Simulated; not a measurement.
# Optical response of a layer of NiSeS (model structure), part 2 of 2

Wanted: the polarisability per area and the absorbance of a NiSeS (model structure) sheet. The cell was made here by substitution or stacking, whether or not such a phase is known.

DFT, PBE, plane-wave PAW, default files, scalar-relativistic, independent-particle optical response without local fields.

So far: The starting structure; Relaxation.

### 3. Ground state and bands

First the ground state: is it a metal or has it a gap?

This step: DFT, PBE, plane-wave PAW, default files, scalar-relativistic, ground state.

The input, input.yaml:

```yaml
crystal:
  lattice:
    - [3.4414319046, 0.0, 0.0]
    - [-1.7207159523, 2.9803674548, 0.0]
    - [0.0, 0.0, 28.7333631775]
  atoms:
    - { symbol: Se, position: [0.0, 0.0, 0.3648955819] }
    - { symbol: Ni, position: [0.3333333333, 0.6666666667, 0.3200807449], spin: 1.0 }
    - { symbol: S, position: [0.6666666667, 0.3333333333, 0.2808144093] }
  periodic: [true, true, false]
magnetization:
  spin_polarized: true
kpoints:
  mp_grid: { grid: [9, 9, 1] }
  band_path:
    path:
      - [0.0, 0.0, 0.0]
      - [0.5, 0.0, 0.0]
      - [0.33333333, 0.33333333, 0.0]
      - [0.0, 0.0, 0.0]
    npoints: 20
scf:
  occupations: { method: fermi_dirac, width: 0.05 }
  n_extra_bands: 8
hamiltonian:
  xc: pbe
  pseudopotentials: { kind: paw }
output:
  forces: true
  stress: true
  populations: true
  write_bands: true
```

Command:

```console
dft run input.yaml --threads 4 --pin off --max-ram 8192MiB --backend cpu --events-out ev --progress --plain --runs-dir out
```

Numbers of over 12 decimals in the logs are rounded to 6 here.

Log:

```text
[...]
Crystal: 3 atoms, lattice volume = 294.710 Å³
Basis set: ecut = 420 eV, 5737 PW (Γ), exchange–correlation on 48×48×400 points (8 copies of the dense FFT grid, shifted against one another)
Bands: 28, of which v1, the nominal top of the filled ones, is band 20 counted from 1 (19 counted from 0)
Symmetry: 6 space group operations
[...]
k-points: 12 of 81 (time reversal used)
[...]
Starting moments: Σ|m| = 1 μB on 1 of 3 sites
[...]
SCF iter   1: F=—  HF=-12210.881785 eV  |F-HF|=—  |Δ(HF+E_count)|=         —  Δρ=3.17e-2 (↑3.17e-2 ↓2.36e-2)  dr2=1.52e0  dr2_m=1.69e0  M=0.000 μB ∫|m|=0.159 μB  β_m=0.30  ethr=3.10e-3  ⟨swp⟩=13.0  Hψ=4862  notcnv=0  defer=13
[...]
SCF iter  15: F=-12211.547065 eV  HF=-12211.547065 eV  |F-HF|=3.45e-9  |Δ(HF+E_count)|=  8.33e-10  Δρ=3.38e-7 (↑3.38e-7 ↓2.78e-7)  dr2=3.76e-9  dr2_m=1.12e-11  M=-0.000 μB ∫|m|=0.000 μB  ethr=2.14e-11  ⟨swp⟩=16.0  Hψ=4195  notcnv=0
SCF 1 converged in 15 iterations: F = -12211.547065 eV  dr2 = 3.76e-9
[...]
NSCF: frozen V_eff on 61 k-points
SCF converged after 15 iterations
Magnetization: -0.0000 μB (20.0000 up, 20.0000 down)
Absolute magnetization: 0.0000 μB (∫|ρ↑−ρ↓|, with the PAW one-centre terms)
[...]
Per-site moments (μB) at R_I (Å): [(-1.8534584662685615e-7, 0.976671), (8.465872400715739e-7, 0.942522), (-6.761219534240635e-7, 0.942522)]
Free energy (F): -12211.547065 eV
[...]
Internal energy: -12211.545422 eV  (E = F + TS)
E sigma→0 (E₀):  -12211.546243 eV
Entropy (-TS):   -0.001643 eV (-0.548 meV/atom)
Fermi energy:    -5.250349 eV
[...]
--- Forces (eV/Å), atoms counted from 1 ---
  atom   1  Se     0.00000000     0.00000000    -0.00807948
  atom   2  Ni     0.00000000    -0.00000000     0.00121335
  atom   3  S      0.00000000     0.00000000     0.00688931
  max |Σ_I F_I| component: 2.32e-5 eV/Å
--- 2D stress c σ (N/m, compression-positive) ---
       -0.025996       0.000000       0.000000
        0.000000      -0.025996       0.000000
        0.000000       0.000000       0.000000
  P = ½ c Tr σ = -0.0260 N/m
--- Band table (eV; the first three rows and the last of 24) ---
  k-point 0 ↑: bands = [... 16 lower, -6.9684, -6.1474, -5.3874, -5.3874, -3.6676, -3.6676, -0.9245, -0.1474, ... 4 higher]
  k-point 1 ↑: bands = [... 16 lower, -7.0870, -6.1053, -5.7857, -5.5673, -4.2953, -3.7457, -0.6964, 0.0837, ... 4 higher]
  k-point 2 ↑: bands = [... 16 lower, -7.4080, -6.5738, -6.0728, -5.8050, -5.0365, -3.8412, -0.1532, 0.5158, ... 4 higher]
  k-point 11 ↓: bands = [... 16 lower, -8.3752, -7.5867, -7.0230, -6.8327, -4.9445, -4.5001, 1.0614, 2.6240, ... 4 higher]
  the weakly bound empty levels are not read free of the cell's end (no_gap_told)
--- Löwdin populations: 3 sites ---
  site symbol       q [e]    m [muB]
     0     Se     16.1804    -0.0000
     1     Ni     17.3053     0.0000
     2      S      6.2750    -0.0000
  spilling = 0.005981 (of n_electrons = 40.000000)
```

It took 10 s on 4 threads of AMD EPYC 9R14 (Zen 4), shared host; peak memory 0.91 GiB.

Read-outs, printed or worked out from the files:

- free energy: -12211.5471 eV
- Fermi energy: -5.250 eV
- gap by band count: 0.3509 eV
- electrons: 40
- symmetry operations: 6
- gap on the path: 0.3520 eV

There is a gap, 0.35 eV on the path, so no carriers' term is needed. The cell is left with forces up to 0.01 eV/Å after its relaxation.

Both spins together. The electronic bands at the labelled points (eV, zero at the Fermi level; v1 is the highest filled band, c1 the lowest empty one):

```csv
point,v4,v3,v2,v1,c1,c2,c3,c4
Γ,-0.14,-0.14,-0.14,-0.14,1.58,1.58,1.58,1.58
halfway,-0.98,-0.98,-0.72,-0.72,0.26,0.26,1.40,1.40
M,-2.12,-2.12,-1.86,-1.86,0.94,0.94,1.37,1.37
halfway,-1.90,-1.90,-1.55,-1.55,0.58,0.58,0.93,0.93
K,-1.77,-1.77,-1.58,-1.58,0.31,0.31,0.75,0.75
halfway,-1.50,-1.50,-0.57,-0.57,0.53,0.53,0.79,0.79
Γ,-0.14,-0.14,-0.14,-0.14,1.58,1.58,1.58,1.58
```

### 4. Spectrum

With the density converged, the vertical transitions are summed over the zone.

This step: DFT, PBE, plane-wave PAW, default files, scalar-relativistic, independent-particle optical response without local fields.

The input, input.yaml:

```yaml
crystal:
  lattice:
    - [3.4414319046, 0.0, 0.0]
    - [-1.7207159523, 2.9803674548, 0.0]
    - [0.0, 0.0, 28.7333631775]
  atoms:
    - { symbol: Se, position: [0.0, 0.0, 0.3648955819] }
    - { symbol: Ni, position: [0.3333333333, 0.6666666667, 0.3200807449] }
    - { symbol: S, position: [0.6666666667, 0.3333333333, 0.2808144093] }
  periodic: [true, true, false]
kpoints:
  mp_grid: { grid: [9, 9, 1] }
scf:
  occupations: { method: fixed }
hamiltonian:
  xc: pbe
  pseudopotentials: { kind: paw }
output:
  optics:
    e_range: [0, 10]
    de: 0.05
    sigma: 0.05
    nscf_kmesh: { grid: [18, 18, 1] }
    bands: { spectra_wanted_up_to: 10 }
```

Log:

```text
[...]
Crystal: 3 atoms, lattice volume = 294.710 Å³
Basis set: ecut = 420 eV, 5737 PW (Γ)
Bands: 24, of which v1, the nominal top of the filled ones, is band 20 counted from 1 (19 counted from 0)
Symmetry: 6 space group operations
[...]
k-points: 12 of 81 (time reversal used)
[...]
SCF iter   1: F=—  HF=-12211.555949 eV  |F-HF|=—  |Δ(HF+E_count)|=         —  Δρ=5.43e-3  dr2=1.34e-1  ethr=1.77e-3  ⟨swp⟩=6.7  Hψ=1398  notcnv=0  defer=24
[...]
SCF iter  15: F=-12211.546690 eV  HF=-12211.546690 eV  |F-HF|=2.18e-11  |Δ(HF+E_count)|=  7.28e-12  Δρ=1.61e-8  dr2=9.00e-13  ethr=1.00e-12  ⟨swp⟩=14.3  Hψ=1469  notcnv=0
SCF 1 converged in 15 iterations: F = -12211.546690 eV  dr2 = 9.00e-13
[...]
output.optics: what the bands over the 45 summed would add to eps1, eps2 and the energy-loss function is held between a lower and an upper bound (10 Lanczos steps). eps1, eps2 and their loss function (loss_summed_bands) are given on every row as the summed bands alone make them. Along an axis, on a row where the two bounds hold the loss function to about 1 % of the greater of itself and 0.5 % of |1/eps|, its cell (loss_completed) is given, with the completed eps1 and eps2 that it is formed of (a cell that is left empty reads nan in the table and null in the record). The two bounds hold it so along every axis on all 201 rows up to 10.000 eV. [rest of the remark cut]
SCF converged after 15 iterations
Free energy (F): -12211.546690 eV
[...]
Internal energy: -12211.546690 eV  (E = F + TS)
E sigma→0 (E₀):  -12211.546690 eV
Fermi energy:    -5.384855 eV
[...]
--- Band table (eV; the first three rows and the last of 12) ---
  k-point 0: bands = [... 16 lower, -6.9677, -6.1457, -5.3849, -5.3849, -3.6660, -3.6660, -0.9227, -0.1450]
  k-point 1: bands = [... 16 lower, -7.0862, -6.1034, -5.7839, -5.5650, -4.2937, -3.7440, -0.6947, 0.0864]
  k-point 2: bands = [... 16 lower, -7.4072, -6.5728, -6.0709, -5.8031, -5.0353, -3.8394, -0.1514, 0.5187]
  k-point 11: bands = [... 16 lower, -8.3742, -7.5862, -7.0223, -6.8320, -4.9432, -4.4986, 1.0630, 2.6252]
```

Run time: 32 s. Hardware: 4 threads; peak memory 1.3 GiB.

Numbers from this step:

| Item | Value |
| --- | --- |
| static polarisability along x | 16.95 Å |
| onset (0.5 % absorbance, or the direct gap if higher) | 0.7678 eV |
| strongest absorbance peak | 1.099 eV |
| peak absorbance | 19.06 % |
| least direct gap on the mesh | 0.7678 eV |
| bands summed | 45 |
| spectra valid up to | 14.48 eV |
| program's estimate of the k-sum error in Im epsilon | 0.06 % |
| electrons in the f-sum | 14.17 |

The absorbance of the free sheet, E ∥ x or y has structure finer than the step of the table below, so its rows give means over 0.25 eV, whole bins alone (the curve runs from 0 to 10 eV). Peaks (eV: height): 1.100: 19.1, 3.150: 12.3, 3.750: 9.18, 5.100: 6.50, 7.800: 13.0, 9.100: 9.98.

Table of absorbance of the free sheet, E ∥ x or y by photon energy; means over each step:

```csv
photon energy (eV),"absorbance of the free sheet, E ∥ x or y (%)"
0.25,0
0.50,0.0107
0.75,6.69
1.00,15.3
1.25,15.3
1.50,11.3
1.75,10.9
2.00,8.19
2.25,8.78
2.50,8.15
2.75,8.40
3.00,9.86
3.25,8.68
3.50,7.14
3.75,7.53
4.00,4.07
4.25,3.55
4.50,3.69
4.75,3.35
5.00,4.81
5.25,5.79
5.50,4.88
5.75,3.97
6.00,3.71
6.25,3.19
6.50,6.44
6.75,8.56
7.00,9.57
7.25,9.30
7.50,9.64
7.75,11.5
8.00,10.5
8.25,8.34
8.50,7.68
8.75,8.27
9.00,9.12
9.25,9.44
9.50,9.19
9.75,9.62
```

The Im polarisability per area, E ∥ x or y has structure finer than the step of the table below, so its rows give means over 0.5 eV, whole bins alone (the curve runs from 0 to 10 eV). Peaks (eV: height): 1.10: 34.1.

The Im polarisability per area, E ∥ x or y by photon energy; means over each step:

photon energy (eV), Im polarisability per area, E ∥ x or y (Å) and a bar:
```
      0.5        1.7 #
      1.0       26.5 ##############################
      1.5       14.7 ################
      2.0        7.8 ########
      2.5        5.8 ######
      3.0        5.7 ######
      3.5        3.6 ###
      4.0        2.0 #
      4.5        1.3 
      5.0        1.5 #
      5.5        1.4 #
      6.0        1.0 
      6.5        1.6 #
      7.0        2.3 ##
      7.5        2.3 ##
      8.0        2.3 ##
      8.5        1.6 #
      9.0        1.8 #
      9.5        1.7 #
```

Table of Re polarisability per area, E ∥ x or y by photon energy:

```csv
photon energy (eV),"Re polarisability per area, E ∥ x or y (Å)"
0.00,16.9
0.25,17.8
0.50,21.6
0.75,36.0
1.00,18.3
1.25,-1.21
1.50,-3.45
1.75,-3.21
2.00,-2.37
2.25,-1.54
2.50,-1.81
2.75,-1.06
3.00,-1.43
3.25,-3.79
3.50,-1.19
3.75,-2.73
4.00,-2.05
4.25,-1.42
4.50,-0.617
4.75,-0.574
5.00,0.506
5.25,-0.367
5.50,-0.505
5.75,0.142
6.00,-0.263
6.25,1.09
6.50,1.51
6.75,0.964
7.00,0.249
7.25,0.362
7.50,0.341
7.75,0.371
8.00,-0.520
8.25,-0.590
8.50,-0.246
8.75,-0.0573
9.00,0.0114
9.25,-0.264
9.50,-0.241
9.75,-0.165
10.00,-0.266
```

### 5. Results

| Quantity | Value |
| --- | --- |
| gap on the path | 0.352 eV |
| static polarisability along x | 16.9 Å |
| onset (0.5 % absorbance, or the direct gap if higher) | 0.768 eV |
| strongest absorbance peak | 1.10 eV |
| peak absorbance | 19.1 % |

In words: At this level (PBE, independent particles) the NiSeS sheet has a static in-plane polarisability of 16.95 Å and absorbs 8.4 % of green light at normal incidence. Lines 0.05 eV wide carry a tail of absorption under the direct gap, past the threshold already at 0.66 eV. In the base run the highest peak of the absorbance is 19.1 % of normally incident light, at 1.10 eV (E ∥ x, up to 10 eV). Excitons and phonon-assisted transitions are missing, and so are local fields; PBE gaps are as a rule too small, which pulls the onset down and the polarisability up. In the base run ε includes the program's bounded estimate of what the bands above those summed add. The run has no spin polarisation. A start with parallel moments lost them; other magnetic orders weren't tried. In the base run the cell is 28.7 Å high, and the in-plane polarisability is (ε − 1) times that height over 4π; a run in another cell uses its own height.

[Logs are printed without paths, hosts, clocks, repeated set-up lines and the standing remarks that a program may print on its own settings, such as how far it seeks lower states.]

[Hosts, paths, dates, database ids (printed as entryN), source tags and the programs' standing remarks are cut or masked in the printed files.]
